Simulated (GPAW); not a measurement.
**Bands by layer and vacuum level of monolayer T-TaS2**

Aim: the bands that angle-resolved photoemission would see on monolayer T-TaS2, and the vacuum level. The plain 1×1 cell leaves out the charge-density wave that the real sheet forms. Spin–orbit coupling is left out of the bands unless a step names it.

Main program and level: GPAW 26.7.0; DFT, PBEsol, PAW datasets of GPAW, plane waves, scalar-relativistic.

## Step 1: The structure

The structure is trigonal, space group R3m (No. 160). The conventional cell has a = 3.360 Å, b = 3.360 Å, c = 37.401 Å, α = 90.00°, β = 90.00°, γ = 120.00°. Nearest to Ta lie 6 S at 2.48 Å. Nearest to Ta lie 6 S at 2.47 Å. Nearest to S lie 3 Ta at 2.48 Å. Nearest to S lie 3 Ta at 2.47 Å. Nearest to S lie 3 Ta at 2.47 Å. Farther neighbours and most contacts between anions are not listed.

Structure file:

```xyz
6
Lattice="1.6799 0.9699 12.4671 -1.6799 0.9699 12.4671 0.0000 -1.9398 12.4671" Properties=species:S:1:pos:R:3 pbc="T T T"
Ta    0.0000    0.0000   34.3010
Ta    0.0000    0.0000    3.1085
S     0.0000    0.0000   23.3762
S     0.0000    0.0000   29.5671
S     0.0000    0.0000   20.2904
S     0.0000    0.0000   14.0527
```

## Step 2: The crystal that the slab is cut from

The crystal itself, as given and without relaxation, is the reference for what the surface changes.

File run.py:

```python
import json
import numpy as np
from ase import Atoms
from ase.parallel import paropen
from gpaw import GPAW, PW, FermiDirac, Mixer, MixerDif, setup_paths

setup_paths.insert(0, '.')
atoms = Atoms(['Ta', 'Ta', 'S', 'S', 'S', 'S'],
              cell=[[1.679912, 0.969898, 12.467101], [-1.679912, 0.969898, 12.467101], [0.0, -1.939796, 12.467101]],
              scaled_positions=[[0.917107, 0.917107, 0.917107], [0.083111, 0.083111, 0.083111], [0.625011, 0.625011, 0.625011], [0.790537, 0.790537, 0.790537], [0.542506, 0.542506, 0.542506], [0.375729, 0.375729, 0.375729]],
              pbc=(True, True, True))
params = dict(mode=PW(420),
              xc='PBEsol',
              kpts={'size': (8, 8, 8), 'gamma': True},
              occupations=FermiDirac(0.05),
              nbands=-4,
              maxiter=200,
              txt='gs.txt')
atoms.calc = calc = GPAW(**params)
atoms.get_potential_energy()
ef = calc.get_fermi_level()
nk, ns = len(calc.get_ibz_k_points()), calc.get_number_of_spins()
out = dict(free=atoms.get_potential_energy(force_consistent=True), ef=ef, nel=calc.get_number_of_electrons(), cell=atoms.cell[:], frac=atoms.get_scaled_positions(wrap=False),
           eig=[[calc.get_eigenvalues(k, s) for k in range(nk)] for s in range(ns)], forces=atoms.get_forces(apply_constraint=False))
with paropen('out.json', 'w') as f:
    json.dump(out, f, default=lambda a: a.tolist())
```

The run is started by

```bash
gpaw-setup -f PBEsol Ta > setup.log
gpaw-setup -f PBEsol S > setup.log
OMP_NUM_THREADS=1 mpirun -n 4 gpaw python run.py > run.log
```

What it wrote:

```text
__  _  _
 | _ |_)|_||  |
 |__||  | ||/\| - 26.7.0

units:  Angstrom and eV
cores:  4
OpenMP: True

Versions:

Paths:

Git-hashes:

OMP_NUM_THREADS: 1

Environment variables:
  GPAW_CPUPY:          False
  GPAW_DEBUG:          False
  GPAW_MPI_BACKEND:    cgpaw
  GPAW_MPI_OPTIONS:    None
  GPAW_NO_C_EXTENSION: False
  GPAW_NO_GPU_MPI:     False
  GPAW_TRACE:          False
  GPAW_USE_GPUS:       False

Input parameters:
  mode=PW(ecut=420.0),
  kpts=MonkhorstPack(size=(8, 8, 8), gamma=True),
  maxiter=200,
  nbands=-4,
  occupations=Occupations(name='fermi-dirac', width=0.05, fixmagmom=False),
  xc=XC(name='PBEsol')

Diagonalizing LCAO Hamiltonian
Converting LCAO to pw mode

       Ta

       S

       S

       S

       S

       Ta

Atoms  # Å, Bohr magnetons
|   | symbol |         x |         y |         z |    initial magnetic moments |
|---|--------|-----------|-----------|-----------|-----------------------------|
| 0 |     Ta | -0.000000 | -0.000000 | 34.300997 | ( 0.0000,  0.0000,  0.0000) |
| 1 |     Ta |  0.000000 |  0.000000 |  3.108460 | ( 0.0000,  0.0000,  0.0000) |
| 2 |      S |  0.000000 | -0.000000 | 23.376226 | ( 0.0000,  0.0000,  0.0000) |
| 3 |      S |  0.000000 |  0.000000 | 29.567114 | ( 0.0000,  0.0000,  0.0000) |
| 4 |      S | -0.000000 |  0.000000 | 20.290431 | ( 0.0000,  0.0000,  0.0000) |
| 5 |      S | -0.000000 |  0.000000 | 14.052754 | ( 0.0000,  0.0000,  0.0000) |

Unit cell  # Å
| periodic |         x |         y |         z |   lengths |    angles |
|----------|-----------|-----------|-----------|-----------|-----------|
|      yes |  1.679912 |  0.969898 | 12.467101 | 12.617108 | 15.302806 |
|      yes | -1.679912 |  0.969898 | 12.467101 | 12.617108 | 15.302806 |
|      yes |  0.000000 | -1.939796 | 12.467101 | 12.617108 | 15.302801 |

Number of symmetries: 2
Symmetry operations  # r_c * U_cc + t_c -> r_c
|   | kind |            matrix            |
|---|------|------------------------------|
| 0 |  E   |  1, 0, 0,  0, 1, 0,  0, 0, 1 |
| 1 |  σ   |  0, 1, 0,  1, 0, 0,  0, 0, 1 |

BZ-sampling:
  Number of BZ points: 512
  Number of IBZ points: 150

  Monkhorst-Pack size: [8, 8, 8]
  Monkhorst-Pack shift: [0.0625, 0.0625, 0.0625]

K-points  # in reciprocal-cell coordinates
|     |                                coordinates |     weight |
|-----|--------------------------------------------|------------|
|   0 | (  0.00000000,   0.00000000,   0.00000000) | 0.00195312 |
|   1 | (  0.00000000,   0.00000000,   0.12500000) | 0.00390625 |
|   2 | (  0.00000000,   0.00000000,   0.25000000) | 0.00390625 |
|   3 | (  0.00000000,   0.00000000,   0.37500000) | 0.00390625 |
|   4 | (  0.00000000,   0.00000000,   0.50000000) | 0.00195312 |
|   5 | (  0.12500000,  -0.12500000,   0.00000000) | 0.00390625 |
|   6 | (  0.12500000,  -0.12500000,   0.12500000) | 0.00781250 |
|   7 | (  0.12500000,  -0.12500000,   0.25000000) | 0.00781250 |
|   8 | (  0.12500000,  -0.12500000,   0.37500000) | 0.00781250 |
|   9 | (  0.12500000,  -0.12500000,   0.50000000) | 0.00390625 |
| ... |                                            |            |
| 149 | (  0.50000000,   0.50000000,   0.50000000) | 0.00195312 |

Plane wave coefficients: 2412
Cutoff: 420.0 eV

Spin-components: 1 (collinear spins)
Bands:           29
Projectors:      32
Spin-degeneracy: 2
Datatype:        complex128

  Storage: CPU
  Wave functions: 166_552_800 bytes (41_638_200 per core)
  Projectors: 149_323_200 bytes (37_330_800 per core)

Parallelization:
  kpt:    4
  domain: 1
  band:   1

Density:
  Valence electrons: 50.0
  Components: 1
  Grid points: [60 60 60]
  Charge: 0.0  # |e|

Potential:
  Grid points: [60 60 60]

species:
  Ta:
    name:    Tantalum
    Z:       73.0
    valence: 13
    core:    60
    charge:  0.0  # [|e|]
    compensation charges:
      type: gauss
      rc: 0.42  # [Å]
      lmax: 2
    cutoffs:
      filter: 2.36  # [Å]
      core: 3.45  # [Å]
    projectors
    | kind |    occ | energy [eV] | rcut [Å] |
    |------|--------|-------------|----------|
    |   5s |  2.000 |     -72.818 |    1.365 |
    |   6s |  2.000 |      -5.457 |    1.365 |
    |   5p |  6.000 |     -39.444 |    1.349 |
    |   6p |  0.000 |      -1.369 |    1.349 |
    |   5d |  3.000 |      -3.632 |    1.307 |
    |    d |        |      23.579 |    1.307 |

    Using partial waves for Ta as LCAO basis

  S:
    name:    Sulfur
    Z:       16.0
    valence: 6
    core:    10
    charge:  0.0  # [|e|]
    compensation charges:
      type: gauss
      rc: 0.24  # [Å]
      lmax: 2
    cutoffs:
      filter: 1.77  # [Å]
      core: 1.66  # [Å]
    projectors
    | kind |    occ | energy [eV] | rcut [Å] |
    |------|--------|-------------|----------|
    |   3s |  2.000 |     -17.192 |    0.974 |
    |   3p |  4.000 |      -6.978 |    0.979 |
    |    s |        |      10.020 |    0.974 |
    |    p |        |      20.234 |    0.979 |
    |    d |        |       0.000 |    0.900 |

    Using partial waves for S as LCAO basis

Reference energy: -891453.077937  # eV

eigensolver:
  PPCG
  Converge bands: occupied
  niter=2

density mixing:
  MSR1-Mixer
  Pratt-step length: 0.05
  Maximum mixing coefficient: 0.75
  Old densities: 10
  SVD Regularization: 0.005
  Good broyden scale: 1.0
  Trust region scale: 1.0
  Backstep threshold: 4.0
  History deletion threshold: 6.0
  Fourier metric: weight=20.0, sigma=0.015

occupation numbers:
  Fermi-Dirac:
    width: 0.0500  # eV

poisson solver:
  ecut: 3360.0  # eV

xc functional:
  name: PBEsol with 2 nearest neighbor stencil

Initialization done in: 22.256 s

convergence criteria:
- Maximum [total energy] change in last 3 cyles: 0.0005 eV / valence electron
- Maximum integral of absolute [dens]ity change: 0.0001 electrons / valence electron
- Maximum integral of absolute [eigenst]ate change: 4e-08 eV^2 / valence electron
maximum number of iterations: 200

SCF iterations
|iter     |     time |      energy | eigst |  dens |
|---------|----------|-------------|-------|-------|
|iter:   1|       0s |  -46.309447 | +0.23 |       |
|iter:   2|      37s |  -46.006251 | -1.15 | -1.12 |
|iter:   3|      75s |  -46.600660 | -0.60 | -1.17 |
|iter:   4|     113s |  -45.515793 | -1.41 | -1.23 |
|iter:   5|     151s |  -45.155220 | -1.69 | -1.47 |
|iter:   6|     189s |  -45.191640 | -1.94 | -1.88 |
|iter:   7|     226s |  -45.188775 | -1.66 | -1.96 |
|iter:   8|     264s |  -45.160780 | -2.19 | -2.07 |
|iter:   9|     303s |  -45.156222 | -3.47 | -2.17 |
|iter:  10|     341s |  -45.153895c| -4.55 | -2.67 |
|iter:  11|     379s |  -45.153804c| -5.19 | -3.56 |
|iter:  12|     417s |  -45.153799c| -5.83 | -3.92 |
|iter:  13|     456s |  -45.153822c| -6.84 | -4.37c|
|iter:  14|     491s |  -45.153805c| -7.58c| -4.66c|

Converged in 14 steps
SCF loop duration: 524.502 s (37.464 s/step)
Energy contributions relative to reference atoms: (reference = -891453.077937)

Energy contributions:
  Kinetic:          28.976060
  Coulomb:         -34.365115
  Zero:             -0.319472
  External:          0.000000
  Xc:              -39.423852
  Entropy:          -0.042852
  Spinorbit:         0.000000
  ----------------------------
  Free energy:     -45.175231
  Extrapolated:    -45.153805

dipole moment: (0.000000, 0.000001, 38.251722)  # |e|*Ang

Fermi level: 6.702
Eigenvalues  # (at kpt = [0.000, 0.000, 0.000])
| band index |      eig [eV] | occ [0-2] |
|------------|---------------|-----------|
|          0 |       -61.948 |     2.000 |
|        ... |               |           |
|         16 |         3.730 |     2.000 |
|         17 |         4.131 |     2.000 |
|         18 |         4.131 |     2.000 |
|         19 |         5.269 |     2.000 |
|         20 |         5.269 |     2.000 |
|         21 |         5.816 |     2.000 |
|         22 |         6.042 |     2.000 |
|         23 |         6.042 |     2.000 |
|         24 |         6.804 |     0.230 |
|         25 |         6.804 |     0.230 |
|         26 |         7.037 |     0.002 |
|         27 |         8.039 |     0.000 |
|         28 |         9.841 |     0.000 |

No gap
No difference between direct/indirect transitions

Forces  # eV/Ang
|       x |        y |        z |
|---------|----------|----------|
| 0.00000 | -0.00001 |  0.03598 |  # Ta   0
| 0.00000 |  0.00000 |  0.00454 |  # Ta   1
| 0.00000 | -0.00002 | -0.09347 |  # S    2
| 0.00000 | -0.00000 |  0.02528 |  # S    3
| 0.00000 |  0.00003 |  0.06449 |  # S    4
| 0.00000 |  0.00001 | -0.03650 |  # S    5

Force computation time: 0.511  # s
```

Elapsed: 9.2 min, on 4 MPI ranks of Arm Neoverse V1, shared host; 37 min of CPU time.

This step gave:

```yaml
free_energy: -45.18 eV
fermi_energy: 6.702 eV
```

(Part 1 of 4 ends here.)

[Logs are printed without paths, hosts, clocks, repeated set-up lines and the standing remarks that a program may print on its own settings, such as how far it seeks lower states.]

[Hosts, paths, dates, database ids (printed as entryN), source tags and the programs' standing remarks are cut or masked in the printed files.]

[Maps of the electrostatic potential energy from the unnamed code leave out the sawtooth potential of an applied field or a dipole correction, so their vacuum need not be flat; work functions include it.]
